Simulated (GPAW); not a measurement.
## MgI2: what the settings do to the optical spectrum

Aim: to see which settings the spectrum of MgI2 depends on, and what each costs. The cell comes from an older database entry, whose edges can differ from later determinations, mostly by under a per cent.

Main program and level: GPAW 26.7.0; DFT, PBE, plane-wave PAW (GPAW data sets), scalar-relativistic, RPA, optical limit.

Report form: the programs' logs are mostly left out.

The database entry behind the starting cell has ideal inner coordinates that were not refined, so it need not match the best structure at ambient conditions.

## (1) Set-up

The structure is trigonal, space group P-3m1 (No. 164). Conventional cell: a = 4.140 Å, b = 4.140 Å, c = 6.880 Å, α = 90.00°, β = 90.00°, γ = 120.00°. Nearest to I lie 3 Mg at 2.94 Å. Nearest to Mg lie 6 I at 2.94 Å. Farther neighbours and most contacts between anions are not listed.

Coordinates:

```xyz
3
Lattice="4.1400 0.0000 0.0000 -2.0700 3.5853 0.0000 0.0000 0.0000 6.8800" Properties=species:S:1:pos:R:3 pbc="T T T"
I     2.0700    1.1951    5.1600
I     0.0000    2.3902    1.7200
Mg    0.0000    0.0000    0.0000
```

## (2) Bands for the response

The response needs many more empty bands than the density does.

This step: DFT, PBE, plane-wave PAW (GPAW data sets), scalar-relativistic, bands at fixed density (GPAW 26.7.0).

The input, nscf.py:

```python
from ase.dft.bandgap import bandgap
from gpaw import GPAW, FermiDirac

calc = GPAW('gs.gpw').fixed_density(kpts={'size': (9, 9, 5), 'gamma': True}, nbands=91, convergence={'bands': 85},
                                    occupations=FermiDirac(0.001), txt='nscf.txt')
print('gap (eV)', bandgap(calc, output=None)[0])
print('direct gap (eV)', bandgap(calc, direct=True, output=None)[0])
print('top band over the Fermi level (eV)', min(calc.get_eigenvalues(kpt=k)[84] for k in range(len(calc.get_ibz_k_points()))) - calc.get_fermi_level())
calc.write('full.gpw', mode='all')
```

The run is started by

```sh
$ OMP_NUM_THREADS=1 python nscf.py
```

Wall time 5.9 min (1 thread of Arm Neoverse V2, shared host); peak memory 0.38 GiB.

Read-outs, printed or worked out from the files:

- gap on the k-mesh: 3.483 eV
- direct gap on the mesh: 3.656 eV

## (3) Dielectric function, RPA

Local fields let the induced charge screen the field inside the cell, which as a rule lowers ε, most along directions where the density is uneven.

This step: DFT, PBE, plane-wave PAW (GPAW data sets), scalar-relativistic, RPA, optical limit (GPAW 26.7.0).

The input, df.py:

```python
from gpaw.response.df import DielectricFunction

df = DielectricFunction('full.gpw', frequencies={'type': 'nonlinear', 'domega0': 0.03, 'omega2': 8},
                        ecut=50,
                        eta=0.15,
                        nbands=85,
                        txt='df.txt')
for direction in ['x', 'z']:
    df.get_dielectric_function(xc='RPA', direction=direction, filename=f'df_{direction}.csv')
```

The run is started by

```sh
$ OMP_NUM_THREADS=1 python df.py
```

The job ended after 37 s (1 thread; peak memory 0.47 GiB).

This step gave:

```
electronic dielectric constant ε∞, mean over x, y and z (by symmetry where fewer were run) : 4.023
main peak of Im epsilon, first axis                                                        : 6.494 eV
```

Values under the direct gap are tails of Lorentzian lines. The Im ε by photon energy; read off at these points:

```csv
photon energy (eV),E ∥ x,E ∥ z
0.00,0,0
0.50,0.0114,0.00883
1.00,0.0240,0.0185
1.50,0.0391,0.0300
2.00,0.0595,0.0454
2.50,0.0903,0.0683
3.00,0.147,0.111
3.50,0.357,0.256
4.00,0.996,0.652
4.50,2.47,2.21
5.00,4.77,2.42
5.50,5.82,2.08
5.61,6.15,2.49
6.00,5.54,4.70
6.28,6.18,5.75
6.50,6.29,5.54
7.00,5.62,5.28
7.50,5.53,4.26
8.00,5.24,4.60
8.50,3.99,5.15
9.00,2.84,4.80
9.50,2.37,3.96
10.00,2.26,3.21
10.50,1.81,2.43
11.00,1.74,1.90
11.50,1.48,1.83
12.00,1.27,1.05
12.50,1.06,0.998
13.00,1.00,0.909
13.50,0.805,0.953
```

The Im ε (E ∥ x) has its highest peak at 6.49 eV. 

## (4) Scissors of 0.4 eV

The gap is opened by hand; the transitions move up and the static response falls.

Changes to df.py since step 3:

```diff
@@ -6,2 +6,3 @@
                         nbands=85,
+                        eshift=0.4,
                         txt='df.txt')
```

The run is started by

```sh
$ OMP_NUM_THREADS=1 python df.py
```

Run time: 37 s. Hardware: 1 thread; peak memory 0.47 GiB.

Numbers from this step:

* electronic dielectric constant ε∞, mean over x, y and z (by symmetry where fewer were run): 3.871
* main peak of Im epsilon, first axis: 6.893 eV

The runs together, line E ∥ x. The Im ε, E ∥ x by photon energy; read off at these points:

| photon energy (eV) | base run | scissors of 0.4 eV |
| --- | --- | --- |
| 0.000 | 0 | 0 |
| 0.250 | 0.00564 | 0.00463 |
| 0.500 | 0.0114 | 0.00936 |
| 0.750 | 0.0175 | 0.0143 |
| 1.000 | 0.0240 | 0.0195 |
| 1.250 | 0.0311 | 0.0252 |
| 1.500 | 0.0391 | 0.0314 |
| 1.750 | 0.0484 | 0.0385 |
| 2.000 | 0.0595 | 0.0466 |
| 2.250 | 0.0730 | 0.0562 |
| 2.500 | 0.0903 | 0.0679 |
| 2.750 | 0.114 | 0.0825 |
| 3.000 | 0.147 | 0.102 |
| 3.250 | 0.206 | 0.128 |
| 3.500 | 0.357 | 0.169 |
| 3.750 | 0.564 | 0.249 |
| 4.000 | 0.996 | 0.484 |
| 4.250 | 1.51 | 0.631 |
| 4.500 | 2.47 | 1.34 |
| 4.750 | 3.79 | 1.67 |
| 5.000 | 4.77 | 3.07 |
| 5.250 | 5.57 | 4.15 |
| 5.500 | 5.82 | 5.13 |
| 5.615 | 6.16 | 5.59 |
| 5.750 | 5.97 | 5.37 |
| 6.000 | 5.54 | 6.15 |
| 6.250 | 6.11 | 5.96 |
| 6.500 | 6.29 | 5.57 |
| 6.750 | 5.90 | 6.25 |
| 6.875 | 5.90 | 6.30 |
| 7.000 | 5.62 | 6.14 |
| 7.250 | 5.63 | 5.91 |
| 7.500 | 5.53 | 5.39 |
| 7.750 | 5.43 | 5.74 |
| 8.000 | 5.24 | 5.42 |
| 8.250 | 4.69 | 5.40 |
| 8.500 | 3.99 | 5.02 |
| 8.750 | 3.36 | 4.48 |
| 9.000 | 2.84 | 3.71 |
| 9.250 | 2.65 | 3.12 |
| 9.500 | 2.37 | 2.77 |
| 9.750 | 2.43 | 2.56 |
| 10.000 | 2.26 | 2.39 |
| 10.250 | 2.08 | 2.41 |
| 10.500 | 1.81 | 2.18 |
| 10.750 | 1.78 | 1.97 |
| 11.000 | 1.74 | 1.77 |
| 11.250 | 1.63 | 1.85 |
| 11.500 | 1.48 | 1.72 |
| 11.750 | 1.41 | 1.53 |
| 12.000 | 1.27 | 1.49 |
| 12.250 | 1.15 | 1.35 |
| 12.500 | 1.06 | 1.26 |
| 12.750 | 0.986 | 1.11 |
| 13.000 | 1.00 | 1.05 |
| 13.250 | 0.923 | 0.988 |
| 13.500 | 0.805 | 0.999 |
| 13.750 | 0.696 | 0.885 |

ε∞ goes from 4.02 to 3.87 and the main peak goes from 6.49 to 6.89 eV, at about the same cost with the bands' step included (this step alone took 37 s, against 37 s).

The Im ε, E ∥ x (base run) has its highest peak at 6.49 eV. 

## (5) Scissors of 0.8 eV

Changes to df.py since step 4:

```diff
@@ -6,3 +6,3 @@
                         nbands=85,
-                        eshift=0.4,
+                        eshift=0.8,
                         txt='df.txt')
```

The run is started by

```sh
$ OMP_NUM_THREADS=1 python df.py
```

Wall time 40 s (1 thread); peak memory 0.47 GiB.

Read-outs, printed or worked out from the files:

| Property | Result |
| --- | --- |
| electronic dielectric constant ε∞, mean over x, y and z (by symmetry where fewer were run) | 3.734 |
| main peak of Im epsilon, first axis | 7.298 eV |

The runs together, line E ∥ x. Table of Im ε, E ∥ x by photon energy; read off at these points:

| photon energy (eV) | base run | scissors of 0.8 eV |
| --- | --- | --- |
| 0.00 | 0 | 0 |
| 0.50 | 0.0114 | 0.00779 |
| 1.00 | 0.0240 | 0.0161 |
| 1.50 | 0.0391 | 0.0257 |
| 2.00 | 0.0595 | 0.0375 |
| 2.50 | 0.0903 | 0.0531 |
| 3.00 | 0.147 | 0.0758 |
| 3.50 | 0.357 | 0.113 |
| 4.00 | 0.996 | 0.195 |
| 4.50 | 2.47 | 0.560 |
| 5.00 | 4.77 | 1.51 |
| 5.50 | 5.82 | 3.61 |
| 5.61 | 6.15 | 4.00 |
| 6.00 | 5.54 | 5.55 |
| 6.50 | 6.29 | 6.05 |
| 7.00 | 5.62 | 5.98 |
| 7.32 | 5.73 | 6.31 |
| 7.50 | 5.53 | 5.96 |
| 8.00 | 5.24 | 5.53 |
| 8.50 | 3.99 | 5.44 |
| 9.00 | 2.84 | 4.83 |
| 9.50 | 2.37 | 3.50 |
| 10.00 | 2.26 | 2.70 |
| 10.50 | 1.81 | 2.44 |
| 11.00 | 1.74 | 2.14 |
| 11.50 | 1.48 | 1.78 |
| 12.00 | 1.27 | 1.70 |
| 12.50 | 1.06 | 1.47 |
| 13.00 | 1.00 | 1.20 |
| 13.50 | 0.805 | 1.02 |

ε∞ goes from 4.02 to 3.73 and the main peak goes from 6.49 to 7.30 eV, at about the same cost with the bands' step included (this step alone took 40 s, against 37 s).

The Im ε, E ∥ x (base run) has its highest peak at 6.49 eV. 

## (6) Scissors of 1.2 eV

Changes to df.py since step 5:

```diff
@@ -6,3 +6,3 @@
                         nbands=85,
-                        eshift=0.8,
+                        eshift=1.2,
                         txt='df.txt')
```

The run is started by

```sh
$ OMP_NUM_THREADS=1 python df.py
```

It took 38 s on 1 thread; peak memory 0.47 GiB.

Read-outs, printed or worked out from the files:

- electronic dielectric constant ε∞, mean over x, y and z (by symmetry where fewer were run): 3.612
- main peak of Im epsilon, first axis: 7.693 eV

The runs together, line E ∥ x. The Im ε, E ∥ x by photon energy; read off at these points:

```csv
photon energy (eV),base run,scissors of 1.2 eV
0.000,0,0
0.250,0.00564,0.00326
0.500,0.0114,0.00656
0.750,0.0175,0.00997
1.000,0.0240,0.0135
1.250,0.0311,0.0173
1.500,0.0391,0.0214
1.750,0.0484,0.0258
2.000,0.0595,0.0308
2.250,0.0730,0.0364
2.500,0.0903,0.0428
2.750,0.114,0.0502
3.000,0.147,0.0592
3.250,0.206,0.0700
3.500,0.357,0.0837
3.750,0.564,0.101
4.000,0.996,0.126
4.250,1.51,0.163
4.500,2.47,0.230
4.750,3.79,0.423
5.000,4.77,0.591
5.250,5.57,1.18
5.500,5.82,1.56
5.615,6.16,1.96
5.750,5.97,2.78
6.000,5.54,3.97
6.250,6.11,4.96
6.500,6.29,5.50
6.750,5.90,6.08
7.000,5.62,6.00
7.250,5.63,5.53
7.500,5.53,6.24
7.670,5.39,6.32
7.750,5.43,6.27
8.000,5.24,5.93
8.250,4.69,5.51
8.500,3.99,5.75
8.750,3.36,5.49
9.000,2.84,5.47
9.250,2.65,5.19
9.500,2.37,4.64
9.750,2.43,3.89
10.000,2.26,3.28
10.250,2.08,2.84
10.500,1.81,2.65
10.750,1.78,2.40
11.000,1.74,2.46
11.250,1.63,2.24
11.500,1.48,2.05
11.750,1.41,1.81
12.000,1.27,1.85
12.250,1.15,1.75
12.500,1.06,1.60
12.750,0.986,1.51
13.000,1.00,1.41
13.250,0.923,1.30
13.500,0.805,1.15
13.750,0.696,1.08
```

ε∞ goes from 4.02 to 3.61 and the main peak goes from 6.49 to 7.69 eV, at about the same cost with the bands' step included (this step alone took 38 s, against 37 s).

The Im ε, E ∥ x (base run) has its highest peak at 6.49 eV. 

## (7) Scissors of 1.6 eV

Changes to df.py since step 6:

```diff
@@ -6,3 +6,3 @@
                         nbands=85,
-                        eshift=1.2,
+                        eshift=1.6,
                         txt='df.txt')
```

The run is started by

```sh
$ OMP_NUM_THREADS=1 python df.py
```

It took 36 s on 1 thread; peak memory 0.47 GiB.

Read-outs, printed or worked out from the files:

```
electronic dielectric constant ε∞, mean over x, y and z (by symmetry where fewer were run) : 3.501
main peak of Im epsilon, first axis                                                        : 8.089 eV
```

The runs together, line E ∥ x. The Im ε, E ∥ x by photon energy; read off at these points:

```csv
photon energy (eV),base run,scissors of 1.6 eV
0.000,0,0
0.250,0.00564,0.00278
0.500,0.0114,0.00559
0.750,0.0175,0.00848
1.000,0.0240,0.0115
1.250,0.0311,0.0147
1.500,0.0391,0.0180
1.750,0.0484,0.0217
2.000,0.0595,0.0257
2.250,0.0730,0.0302
2.500,0.0903,0.0352
2.750,0.114,0.0409
3.000,0.147,0.0476
3.250,0.206,0.0555
3.500,0.357,0.0650
3.750,0.564,0.0768
4.000,0.996,0.0918
4.250,1.51,0.112
4.500,2.47,0.140
4.750,3.79,0.186
5.000,4.77,0.282
5.250,5.57,0.539
5.500,5.82,0.722
5.615,6.16,1.06
5.750,5.97,1.46
6.000,5.54,1.90
6.250,6.11,3.37
6.500,6.29,4.38
6.750,5.90,5.38
7.000,5.62,5.43
7.250,5.63,6.16
7.500,5.53,5.90
7.750,5.43,5.79
8.000,5.24,6.29
8.087,5.03,6.35
8.250,4.69,6.06
8.500,3.99,5.91
8.750,3.36,5.46
9.000,2.84,5.74
9.250,2.65,5.45
9.500,2.37,5.41
9.750,2.43,4.96
10.000,2.26,4.38
10.250,2.08,3.63
10.500,1.81,3.04
10.750,1.78,2.77
11.000,1.74,2.52
11.250,1.63,2.45
11.500,1.48,2.41
11.750,1.41,2.19
12.000,1.27,1.95
12.250,1.15,1.79
12.500,1.06,1.87
12.750,0.986,1.75
13.000,1.00,1.53
13.250,0.923,1.52
13.500,0.805,1.34
13.750,0.696,1.26
```

ε∞ goes from 4.02 to 3.50 and the main peak goes from 6.49 to 8.09 eV, at about the same cost with the bands' step included (this step alone took 36 s, against 37 s).

The Im ε, E ∥ x (base run) has its highest peak at 6.49 eV. 

## (8) Scissors of 2 eV

Changes to df.py since step 7:

```diff
@@ -6,3 +6,3 @@
                         nbands=85,
-                        eshift=1.6,
+                        eshift=2.0,
                         txt='df.txt')
```

The run is started by

```sh
$ OMP_NUM_THREADS=1 python df.py
```

It took 37 s on 1 thread; peak memory 0.47 GiB.

Numbers from this step:

```
electronic dielectric constant ε∞, mean over x, y and z (by symmetry where fewer were run) : 3.400
main peak of Im epsilon, first axis                                                        : 8.496 eV
```

The runs together, line E ∥ x. The Im ε, E ∥ x by photon energy; read off at these points:

```
photon energy (eV)  base run  scissors of 2 eV
             0.000         0                 0
             0.250   0.00564           0.00239
             0.500    0.0114           0.00481
             0.750    0.0175           0.00729
             1.000    0.0240           0.00985
             1.250    0.0311            0.0125
             1.500    0.0391            0.0154
             1.750    0.0484            0.0184
             2.000    0.0595            0.0218
             2.250    0.0730            0.0254
             2.500    0.0903            0.0294
             2.750     0.114            0.0340
             3.000     0.147            0.0391
             3.250     0.206            0.0451
             3.500     0.357            0.0521
             3.750     0.564            0.0605
             4.000     0.996            0.0708
             4.250      1.51            0.0836
             4.500      2.47             0.100
             4.750      3.79             0.123
             5.000      4.77             0.157
             5.250      5.57             0.215
             5.500      5.82             0.367
             5.615      6.16             0.510
             5.750      5.97             0.575
             6.000      5.54              1.01
             6.250      6.11              1.53
             6.500      6.29              2.48
             6.750      5.90              3.81
             7.000      5.62              4.80
             7.250      5.63              5.59
             7.500      5.53              5.88
             7.750      5.43              6.05
             8.000      5.24              5.61
             8.250      4.69              6.16
             8.500      3.99              6.33
             8.750      3.36              5.96
             9.000      2.84              5.68
             9.250      2.65              5.67
             9.500      2.37              5.61
             9.750      2.43              5.51
            10.000      2.26              5.32
            10.250      2.08              4.78
            10.500      1.81              4.08
            10.750      1.78              3.44
            11.000      1.74              2.91
            11.250      1.63              2.72
            11.500      1.48              2.43
            11.750      1.41              2.48
            12.000      1.27              2.32
            12.250      1.15              2.13
            12.500      1.06              1.87
            12.750     0.986              1.84
            13.000      1.00              1.79
            13.250     0.923              1.68
            13.500     0.805              1.53
            13.750     0.696              1.46
```

ε∞ goes from 4.02 to 3.40 and the main peak goes from 6.49 to 8.50 eV, at about the same cost with the bands' step included (this step alone took 37 s, against 37 s).

The Im ε, E ∥ x (base run) has its highest peak at 6.49 eV. 

## (9) The ladder

Times include the step that made the bands; memory is that of the last step alone.

Times are for 1 thread of Arm Neoverse V2, shared host. Results by setting:

```csv
no.,run,"electronic dielectric constant ε∞, mean over x, y and z (by symmetry where fewer were run)","main peak of Im epsilon, first axis (eV)",time,memory (GiB)
1,"dielectric function, RPA",4.023,6.494,6.5 min,0.47
2,scissors of 0.4 eV,3.871,6.893,6.5 min,0.47
3,scissors of 0.8 eV,3.734,7.298,6.5 min,0.47
4,scissors of 1.2 eV,3.612,7.693,6.5 min,0.47
5,scissors of 1.6 eV,3.501,8.089,6.5 min,0.47
6,scissors of 2 eV,3.400,8.496,6.5 min,0.47
```

## (10) Outcome

```yaml
electronic_dielectric_constant_eps_infinity_mean_over_x_y_and_z_by_symmetry_where_fewer_were_run_rpa: 4.02
main_peak_of_im_epsilon_first_axis: 6.49 eV
```

ε∞ moves most in “scissors of 2 eV” (-15 %), “scissors of 1.6 eV” (-13 %) and “scissors of 1.2 eV” (-10 %). On the mesh the gap is 3.48 eV and the least direct gap 3.66 eV, so on this mesh the band edges lie at different points. Across the runs of step 9 the electronic dielectric constant ε∞, mean over x, y and z (by symmetry where fewer were run) runs from 3.40 (scissors of 2 eV) to 4.02 (dielectric function, RPA). Excitons and phonon-assisted transitions are missing; PBE gaps are as a rule too small, which pulls the onset down and ε∞ up. Spin-orbit coupling is left out although heavy atoms are present. The sum runs over mesh points, so small or evenly spaced maxima can still be ripples of the mesh.

[Machine, clock and banner lines and Python warnings are left out of the logs.]

[Logs are printed without paths, hosts, clocks, repeated set-up lines and the standing remarks that a program may print on its own settings, such as how far it seeks lower states.]

[Hosts, paths, dates, database ids (printed as entryN), source tags and the programs' standing remarks are cut or masked in the printed files.]
